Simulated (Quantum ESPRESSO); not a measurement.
# LiBr: band edges, effective masses and transport, part 3 of 4

Wanted: the gap, valleys, effective masses and constant-relaxation-time transport of LiBr.

Quantum ESPRESSO 7.5; DFT LDA, scalar-relativistic, plane waves, PseudoDojo norm-conserving pseudopotentials.

So far. Step 2 (A first look on a coarse mesh): The cell starts stretched (-2.8 GPa), and the mesh shows a gap of 4.64 eV. Step 3 (Ground state): At this level the gap is 4.64 eV on the k-mesh of the self-consistent run, which can miss the band edges.

### 5. Locating the extrema

An extremum need not lie on a mesh point. Small steps around each candidate give slope and curvature, and a Newton step moves towards the true extremum.

The input, bands.in:

```
 &control
  verbosity = 'high'
    calculation='bands',
    prefix='x',
    outdir='./tmp',
    pseudo_dir='./pseudo',
 /
 &system
  nbnd = 13
    ibrav=0,
    nat=2,
    ntyp=2,
    ecutwfc=74.0,
    occupations='fixed',
 /
 &electrons
  diago_full_acc = .true.
  diago_thr_init = 1.0d-9
    conv_thr=1.0d-12,
    mixing_beta=0.7,
    electron_maxstep=100,
 /
ATOMIC_SPECIES
 Li      6.9400  Li.upf
 Br     79.9040  Br.upf
CELL_PARAMETERS angstrom
     0.000000000    2.750650000    2.750650000
     2.750650000    0.000000000    2.750650000
     2.750650000    2.750650000    0.000000000
ATOMIC_POSITIONS crystal
 Li     0.000000000   0.000000000   0.000000000
 Br     0.500000000   0.500000000   0.500000000
K_POINTS crystal
 19
   0.000000000  0.100000000 -0.100000000 1
   0.000000000  0.121650635 -0.078349365 1
   0.021650635  0.100000000 -0.078349365 1
   0.021650635  0.121650635 -0.100000000 1
   0.015309311  0.115309311 -0.069381378 1
  -0.015309311  0.115309311 -0.100000000 1
   0.015309311  0.130618622 -0.084690689 1
  -0.015309311  0.100000000 -0.084690689 1
   0.030618622  0.115309311 -0.084690689 1
   0.000000000  0.084690689 -0.084690689 1
   0.000000000  0.078349365 -0.121650635 1
  -0.021650635  0.100000000 -0.121650635 1
  -0.021650635  0.078349365 -0.100000000 1
  -0.015309311  0.084690689 -0.130618622 1
   0.015309311  0.084690689 -0.100000000 1
  -0.015309311  0.069381378 -0.115309311 1
   0.015309311  0.100000000 -0.115309311 1
  -0.030618622  0.084690689 -0.115309311 1
   0.000000000  0.115309311 -0.115309311 1
```

Launch:

```console
$ OMP_NUM_THREADS=1 mpirun -n 4 pw.x -nk 4 -in bands.in > bands.out
```

The program printed:

```text
[banner, memory and clock lines left out]
Program PWSCF v.7.5

     Atomic positions and unit cell read from directory:
     ./tmp/x.save/

     Message from routine setup:
     using ibrav=0 with symmetry is DISCOURAGED, use correct ibrav instead

     G-vector sticks info

     bravais-lattice index     =            0
     lattice parameter (alat)  =       7.3510  a.u.
     unit-cell volume          =     280.8876 (a.u.)^3
     number of atoms/cell      =            2
     number of atomic types    =            2
     number of electrons       =        10.00
     number of Kohn-Sham states=           13
     kinetic-energy cutoff     =      74.0000  Ry
     charge density cutoff     =     296.0000  Ry
     Exchange-correlation= SLA  PW   NOGX NOGC
                           (   1   4   0   0   0   0   0)

     celldm(1)=   7.351047  celldm(2)=   0.000000  celldm(3)=   0.000000
     celldm(4)=   0.000000  celldm(5)=   0.000000  celldm(6)=   0.000000

     crystal axes: (cart. coord. in units of alat)
               a(1) = (   0.000000   0.707107   0.707107 )
               a(2) = (   0.707107   0.000000   0.707107 )
               a(3) = (   0.707107   0.707107   0.000000 )

     reciprocal axes: (cart. coord. in units 2 pi/alat)
               b(1) = ( -0.707107  0.707107  0.707107 )
               b(2) = (  0.707107 -0.707107  0.707107 )
               b(3) = (  0.707107  0.707107 -0.707107 )

     PseudoPot. # 1 for Li read from file:
     ./pseudo/Li.upf
     Pseudo is Norm-conserving, Zval =  3.0
     Using radial grid of 1944 points,  4 beta functions with:
                l(1) =   0
                l(2) =   0
                l(3) =   1
                l(4) =   1

     PseudoPot. # 2 for Br read from file:
     ./pseudo/Br.upf
     Pseudo is Norm-conserving + core correction, Zval =  7.0
     Using radial grid of 1084 points,  6 beta functions with:
                l(1) =   0
                l(2) =   0
                l(3) =   1
                l(4) =   1
                l(5) =   2
                l(6) =   2

     atomic species   valence    mass     pseudopotential
     Li                3.00     6.94000     Li( 1.00)
     Br                7.00    79.90400     Br( 1.00)

     48 Sym. Ops., with inversion, found

   Cartesian axes

     site n.     atom                  positions (alat units)
         1        Li     tau(   1) = (   0.0000000   0.0000000   0.0000000  )
         2        Br     tau(   2) = (   0.7071068   0.7071068   0.7071068  )

   Crystallographic axes

     site n.     atom                  positions (cryst. coord.)
         1        Li     tau(   1) = (  0.0000000  0.0000000  0.0000000  )
         2        Br     tau(   2) = (  0.5000000  0.5000000  0.5000000  )

     number of k points=    19
                       cart. coord. in units 2pi/alat
        k(    1) = (   0.0000000  -0.1414214   0.1414214), wk =   0.1052632
        k(    2) = (   0.0306186  -0.1414214   0.1414214), wk =   0.1052632
        k(    3) = (   0.0000000  -0.1108027   0.1414214), wk =   0.1052632
        k(    4) = (  -0.0000000  -0.1414214   0.1720400), wk =   0.1052632
        k(    5) = (   0.0216506  -0.1197707   0.1414214), wk =   0.1052632
        k(    6) = (   0.0216506  -0.1630720   0.1414214), wk =   0.1052632
        [...]

                       cryst. coord.
        k(    1) = (   0.0000000   0.1000000  -0.1000000), wk =   0.1052632
        k(    2) = (  -0.0000000   0.1216506  -0.0783494), wk =   0.1052632
        k(    3) = (   0.0216506   0.1000000  -0.0783494), wk =   0.1052632
        k(    4) = (   0.0216506   0.1216506  -0.1000000), wk =   0.1052632
        k(    5) = (   0.0153093   0.1153093  -0.0693814), wk =   0.1052632
        k(    6) = (  -0.0153093   0.1153093  -0.1000000), wk =   0.1052632
        [...]

     Dense  grid:    24045 G-vectors     FFT dimensions: (  45,  45,  45)

     Dynamical RAM for                 wfc:       0.60 MB

     Dynamical RAM for     wfc (w. buffer):       0.60 MB

     Dynamical RAM for           str. fact:       0.73 MB

     Dynamical RAM for           local pot:       0.00 MB

     Dynamical RAM for          nlocal pot:       1.20 MB

     Dynamical RAM for                qrad:       2.76 MB

     Dynamical RAM for          rho,v,vnew:       3.19 MB

     Dynamical RAM for           G-vectors:       1.56 MB

     Dynamical RAM for          h,s,v(r/c):       0.03 MB

     Dynamical RAM for          <psi|beta>:       0.01 MB

     Dynamical RAM for                 psi:       1.20 MB

     Dynamical RAM for                hpsi:       1.20 MB

     Dynamical RAM for      wfcinit/wfcrot:       1.20 MB

     The potential is recalculated from file :
     ./tmp/x.save/charge-density

     Starting wfcs are    6 randomized atomic wfcs +    7 random wfcs

     Band Structure Calculation
     Davidson diagonalization with overlap

     Computing kpt #:     1  of     5 on this pool

     Computing kpt #:     2  of     5 on this pool

     Computing kpt #:     3  of     5 on this pool

     Computing kpt #:     4  of     5 on this pool

     Computing kpt #:     5  of     5 on this pool

     ethr =  1.00E-09,  avg # of iterations = 30.7

     End of band structure calculation

          k = 0.0000-0.1414 0.1414 (  3016 PWs)   bands (ev):

   -41.5383 -11.6279   0.9221   1.4909   1.7709   7.2755  11.0320  11.5941
    11.6580  12.5198  14.0462  14.3211  16.6763

          k = 0.0306-0.1414 0.1414 (  3009 PWs)   bands (ev):

   -41.5383 -11.6257   0.8909   1.5108   1.7658   7.2773  11.0394  11.5566
    11.6419  12.5855  13.9644  14.3403  16.7766

          k = 0.0000-0.1108 0.1414 (  3012 PWs)   bands (ev):

   -41.5383 -11.6472   1.0575   1.5446   1.7621   7.1513  11.1499  11.6712
    11.8895  12.4278  13.9095  14.2718  16.3744

          k =-0.0000-0.1414 0.1720 (  3007 PWs)   bands (ev):

   -41.5382 -11.6044   0.7808   1.4272   1.7583   7.4293  10.9069  11.2972
    11.6265  12.5882  14.2766  14.4488  16.9045

     [... levels at further points cut ...]
          k = 0.0000-0.1631 0.1631 (  3012 PWs)   bands (ev):

   -41.5382 -11.5959   0.7256   1.4014   1.7666   7.4709  10.8734  11.3063
    11.5003  12.6422  14.3478  14.4493  17.0469

     XML data file, pseudopotentials, collected wavefunctions
```

It took 3.4 s on 4 MPI ranks of Intel Xeon Platinum 8259CL at 2.50GHz (Skylake/Cascade Lake), shared host; peak memory 0.09 GiB.

### 6. Search between mesh points

The input, bands.in:

```
 &control
  verbosity = 'high'
    calculation='bands',
    prefix='x',
    outdir='./tmp',
    pseudo_dir='./pseudo',
 /
 &system
  nbnd = 13
    ibrav=0,
    nat=2,
    ntyp=2,
    ecutwfc=74.0,
    occupations='fixed',
 /
 &electrons
  diago_full_acc = .true.
  diago_thr_init = 1.0d-9
    conv_thr=1.0d-12,
    mixing_beta=0.7,
    electron_maxstep=100,
 /
ATOMIC_SPECIES
 Li      6.9400  Li.upf
 Br     79.9040  Br.upf
CELL_PARAMETERS angstrom
     0.000000000    2.750650000    2.750650000
     2.750650000    0.000000000    2.750650000
     2.750650000    2.750650000    0.000000000
ATOMIC_POSITIONS crystal
 Li     0.000000000   0.000000000   0.000000000
 Br     0.500000000   0.500000000   0.500000000
K_POINTS crystal
 19
   0.000000000  0.086526173 -0.086526173 1
   0.000000000  0.093743051 -0.079309295 1
   0.007216878  0.086526173 -0.079309295 1
   0.007216878  0.093743051 -0.086526173 1
   0.005103104  0.091629277 -0.076319966 1
  -0.005103104  0.091629277 -0.086526173 1
   0.005103104  0.096732380 -0.081423069 1
  -0.005103104  0.086526173 -0.081423069 1
   0.010206207  0.091629277 -0.081423069 1
   0.000000000  0.081423069 -0.081423069 1
   0.000000000  0.079309295 -0.093743051 1
  -0.007216878  0.086526173 -0.093743051 1
  -0.007216878  0.079309295 -0.086526173 1
  -0.005103104  0.081423069 -0.096732380 1
   0.005103104  0.081423069 -0.086526173 1
  -0.005103104  0.076319966 -0.091629277 1
   0.005103104  0.086526173 -0.091629277 1
  -0.010206207  0.081423069 -0.091629277 1
   0.000000000  0.091629277 -0.091629277 1
```

The program printed:

```text
[banner, memory and clock lines left out]
Program PWSCF v.7.5

     Atomic positions and unit cell read from directory:
     ./tmp/x.save/

     Message from routine setup:
     using ibrav=0 with symmetry is DISCOURAGED, use correct ibrav instead

     G-vector sticks info

     bravais-lattice index     =            0
     lattice parameter (alat)  =       7.3510  a.u.
     unit-cell volume          =     280.8876 (a.u.)^3
     number of atoms/cell      =            2
     number of atomic types    =            2
     number of electrons       =        10.00
[...]
k =-0.0000-0.1122 0.1224 (  3016 PWs)   bands (ev):

   -41.5384 -11.6594   1.1377   1.5760   1.7711   7.0589  11.2377  11.8194
    11.9559  12.4017  13.7947  14.1933  16.2671

          k =-0.0000-0.1224 0.1326 (  3014 PWs)   bands (ev):

   -41.5383 -11.6466   1.0475   1.5419   1.7709   7.1505  11.1469  11.7346
    11.8165  12.4482  13.8911  14.2478  16.4365

     [... levels at further points cut ...]
          k = 0.0000-0.1296 0.1296 (  3014 PWs)   bands (ev):

   -41.5383 -11.6440   1.0289   1.5347   1.7719   7.1680  11.1297  11.7428
    11.7646  12.4601  13.9093  14.2553  16.4769

     XML data file, pseudopotentials, collected wavefunctions
```

It took 3.6 s on 4 MPI ranks; peak memory 0.09 GiB.

### 7. Curvature at the band edges

Central differences along 13 directions give the curvature at each extremum. Two step lengths are used, which the caption names.

The input, bands.in:

```
 &control
  verbosity = 'high'
    calculation='bands',
    prefix='x',
    outdir='./tmp',
    pseudo_dir='./pseudo',
 /
 &system
  nbnd = 13
    ibrav=0,
    nat=2,
    ntyp=2,
    ecutwfc=74.0,
    occupations='fixed',
 /
 &electrons
  diago_full_acc = .true.
  diago_thr_init = 1.0d-9
    conv_thr=1.0d-12,
    mixing_beta=0.7,
    electron_maxstep=100,
 /
ATOMIC_SPECIES
 Li      6.9400  Li.upf
 Br     79.9040  Br.upf
CELL_PARAMETERS angstrom
     0.000000000    2.750650000    2.750650000
     2.750650000    0.000000000    2.750650000
     2.750650000    2.750650000    0.000000000
ATOMIC_POSITIONS crystal
 Li     0.000000000   0.000000000   0.000000000
 Br     0.500000000   0.500000000   0.500000000
K_POINTS crystal
 159
   0.000000000  0.000000000  0.000000000 1
   0.000000000  0.003502236  0.003502236 1
   0.003502236  0.000000000  0.003502236 1
   0.003502236  0.003502236  0.000000000 1
   0.002476455  0.002476455  0.004952910 1
  -0.002476455  0.002476455  0.000000000 1
   0.002476455  0.004952910  0.002476455 1
  -0.002476455  0.000000000  0.002476455 1
      [... 151 more points cut here ...]
```

The program printed:

```text
[banner, memory and clock lines left out]
Program PWSCF v.7.5

     Atomic positions and unit cell read from directory:
     ./tmp/x.save/

     Message from routine setup:
     using ibrav=0 with symmetry is DISCOURAGED, use correct ibrav instead

     G-vector sticks info

     bravais-lattice index     =            0
     lattice parameter (alat)  =       7.3510  a.u.
     unit-cell volume          =     280.8876 (a.u.)^3
     number of atoms/cell      =            2
     number of atomic types    =            2
     number of electrons       =        10.00
     number of Kohn-Sham states=           13
     kinetic-energy cutoff     =      74.0000  Ry
     charge density cutoff     =     296.0000  Ry
     Exchange-correlation= SLA  PW   NOGX NOGC
                           (   1   4   0   0   0   0   0)

     celldm(1)=   7.351047  celldm(2)=   0.000000  celldm(3)=   0.000000
     celldm(4)=   0.000000  celldm(5)=   0.000000  celldm(6)=   0.000000

     crystal axes: (cart. coord. in units of alat)
               a(1) = (   0.000000   0.707107   0.707107 )
               a(2) = (   0.707107   0.000000   0.707107 )
               a(3) = (   0.707107   0.707107   0.000000 )

     reciprocal axes: (cart. coord. in units 2 pi/alat)
               b(1) = ( -0.707107  0.707107  0.707107 )
               b(2) = (  0.707107 -0.707107  0.707107 )
               b(3) = (  0.707107  0.707107 -0.707107 )

     PseudoPot. # 1 for Li read from file:
     ./pseudo/Li.upf
     Pseudo is Norm-conserving, Zval =  3.0
     Using radial grid of 1944 points,  4 beta functions with:
                l(1) =   0
                l(2) =   0
                l(3) =   1
                l(4) =   1

     PseudoPot. # 2 for Br read from file:
     ./pseudo/Br.upf
     Pseudo is Norm-conserving + core correction, Zval =  7.0
     Using radial grid of 1084 points,  6 beta functions with:
                l(1) =   0
                l(2) =   0
                l(3) =   1
                l(4) =   1
                l(5) =   2
                l(6) =   2

     atomic species   valence    mass     pseudopotential
     Li                3.00     6.94000     Li( 1.00)
     Br                7.00    79.90400     Br( 1.00)

     48 Sym. Ops., with inversion, found

   Cartesian axes

     site n.     atom                  positions (alat units)
         1        Li     tau(   1) = (   0.0000000   0.0000000   0.0000000  )
         2        Br     tau(   2) = (   0.7071068   0.7071068   0.7071068  )

   Crystallographic axes

     site n.     atom                  positions (cryst. coord.)
         1        Li     tau(   1) = (  0.0000000  0.0000000  0.0000000  )
         2        Br     tau(   2) = (  0.5000000  0.5000000  0.5000000  )

     number of k points=   159
                       cart. coord. in units 2pi/alat
        k(    1) = (   0.0000000   0.0000000   0.0000000), wk =   0.0125786
        k(    2) = (   0.0049529   0.0000000  -0.0000000), wk =   0.0125786
        k(    3) = (   0.0000000   0.0049529  -0.0000000), wk =   0.0125786
        k(    4) = (   0.0000000   0.0000000   0.0049529), wk =   0.0125786
        k(    5) = (   0.0035022   0.0035022   0.0000000), wk =   0.0125786
        k(    6) = (   0.0035022  -0.0035022   0.0000000), wk =   0.0125786
        [...]

                       cryst. coord.
        k(    1) = (   0.0000000   0.0000000   0.0000000), wk =   0.0125786
        k(    2) = (   0.0000000   0.0035022   0.0035022), wk =   0.0125786
        k(    3) = (   0.0035022   0.0000000   0.0035022), wk =   0.0125786
        k(    4) = (   0.0035022   0.0035022   0.0000000), wk =   0.0125786
        k(    5) = (   0.0024765   0.0024765   0.0049529), wk =   0.0125786
        k(    6) = (  -0.0024765   0.0024765   0.0000000), wk =   0.0125786
        [...]

     Dense  grid:    24045 G-vectors     FFT dimensions: (  45,  45,  45)

     Dynamical RAM for                 wfc:       0.60 MB

     Dynamical RAM for     wfc (w. buffer):       0.60 MB

     Dynamical RAM for           str. fact:       0.73 MB

     Dynamical RAM for           local pot:       0.00 MB

     Dynamical RAM for          nlocal pot:       1.20 MB

     Dynamical RAM for                qrad:       2.76 MB

     Dynamical RAM for          rho,v,vnew:       3.19 MB

     Dynamical RAM for           G-vectors:       1.56 MB

     Dynamical RAM for          h,s,v(r/c):       0.03 MB

     Dynamical RAM for          <psi|beta>:       0.01 MB

     Dynamical RAM for                 psi:       1.20 MB

     Dynamical RAM for                hpsi:       1.20 MB

     Dynamical RAM for      wfcinit/wfcrot:       1.20 MB

     The potential is recalculated from file :
     ./tmp/x.save/charge-density

     Starting wfcs are    6 randomized atomic wfcs +    7 random wfcs

     Band Structure Calculation
     Davidson diagonalization with overlap

     Computing kpt #:     1  of    40 on this pool

     Computing kpt #:     2  of    40 on this pool

     Computing kpt #:     3  of    40 on this pool

     Computing kpt #:     4  of    40 on this pool

     Computing kpt #:     5  of    40 on this pool

     Computing kpt #:     6  of    40 on this pool

     Computing kpt #:     7  of    40 on this pool

     Computing kpt #:     8  of    40 on this pool

     Computing kpt #:     9  of    40 on this pool

     Computing kpt #:    10  of    40 on this pool

     Computing kpt #:    11  of    40 on this pool

     Computing kpt #:    12  of    40 on this pool

     Computing kpt #:    13  of    40 on this pool

     Computing kpt #:    14  of    40 on this pool

     Computing kpt #:    15  of    40 on this pool

     Computing kpt #:    16  of    40 on this pool

[...]
Computing kpt #:    33  of    40 on this pool

     Computing kpt #:    34  of    40 on this pool

     Computing kpt #:    35  of    40 on this pool

     Computing kpt #:    36  of    40 on this pool

     Computing kpt #:    37  of    40 on this pool

     Computing kpt #:    38  of    40 on this pool

     Computing kpt #:    39  of    40 on this pool

     Computing kpt #:    40  of    40 on this pool

     ethr =  1.00E-09,  avg # of iterations = 37.6

     End of band structure calculation

          k = 0.0000 0.0000 0.0000 (  2975 PWs)   bands (ev):

   -41.5386 -11.7334   1.7652   1.7652   1.7652   6.4096  12.1473  12.1473
    12.1473  13.7181  13.7181  13.7181  14.9417

          k = 0.0050 0.0000-0.0000 (  2975 PWs)   bands (ev):

   -41.5386 -11.7333   1.7647   1.7651   1.7651   6.4103  12.1461  12.1472
    12.1472  13.7113  13.7190  13.7190  14.9419

          k = 0.0000 0.0050-0.0000 (  2975 PWs)   bands (ev):

   -41.5386 -11.7333   1.7647   1.7651   1.7651   6.4103  12.1461  12.1472
    12.1472  13.7113  13.7190  13.7190  14.9419

          k = 0.0000 0.0000 0.0050 (  2975 PWs)   bands (ev):

   -41.5386 -11.7333   1.7647   1.7651   1.7651   6.4103  12.1461  12.1472
    12.1472  13.7113  13.7190  13.7190  14.9419

     [... levels at further points cut ...]
          k = 0.0286-0.1464 0.0892 (  3016 PWs)   bands (ev):

   -41.5383 -11.6524   1.0959   1.5826   1.7340   7.1196  11.1941  11.6415
    11.9687  12.4308  13.8596  14.3160  16.2286

     XML data file, pseudopotentials, collected wavefunctions
```

It took 26 s on 4 MPI ranks; peak memory 0.09 GiB.

This step gave:

```
gap                             : 4.637 eV
least direct gap at the extrema : 4.644 eV
```

Principal masses from central differences at 0.008 and 0.03 1/Å; none where several bands meet, where no mass tensor could be fitted or where the gap at the point is too small for a parabola; 0.04 and 0.08 1/Å away from Γ, extrapolated to zero step, since the plane-wave count jumps with k. Band extrema:

```csv
band,point,k1,k2,k3,valleys in the zone,degeneracy,E - E_VBM (eV),direct gap there (eV),m1 (m_e),m2 (m_e),m3 (m_e),DOS mass of one valley (m_e),conductivity mass (m_e),non-parabolicity (1/eV)
conduction,Γ,0,0,0,1,1,4.637,4.644,0.337,0.337,0.337,0.337,0.337,-
conduction,L,0,0,0.5,4,1,5.348,5.617,0.276,0.276,1.4,0.474,0.376,-
valence,Γ-K 0.22,0,0.0833,-0.0833,12,1,0,5.29,0.464,1.69,10.1,2,1.05,-
```

Cartesian directions of the cell. Directional masses, by row:

```csv
band,point,branch from the edge,offset from the edge (eV),m along 100 (m_e),m along 010 (m_e),m along 001 (m_e),m along 110 (m_e),m along 101 (m_e),m along 011 (m_e),m along 111 (m_e)
conduction,Γ,1,0,0.337,0.337,0.337,0.337,0.337,0.337,0.337
conduction,L,1,0,0.376,0.376,0.376,0.593,0.276,0.276,0.303
valence,Γ-K 0.22,1,0,1.7,0.887,0.887,1.16,1.16,0.464,0.612
```

Band alignment, in eV, zero at the valence-band maximum:

```csv
,energy (eV)
conduction Γ,4.64
conduction L,5.35
valence Γ-K 0.22,0.00
```

The refined gap is 4.637 eV, 7 meV under the value on the ground-state mesh, which misses an extremum.

[end of part 3 of 4]

[Launcher and loader lines and one remark on files are left out of these logs.]

[Logs are printed without paths, hosts, clocks, repeated set-up lines and the standing remarks that a program may print on its own settings, such as how far it seeks lower states.]

[Hosts, paths, dates, database ids (printed as entryN), source tags and the programs' standing remarks are cut or masked in the printed files.]
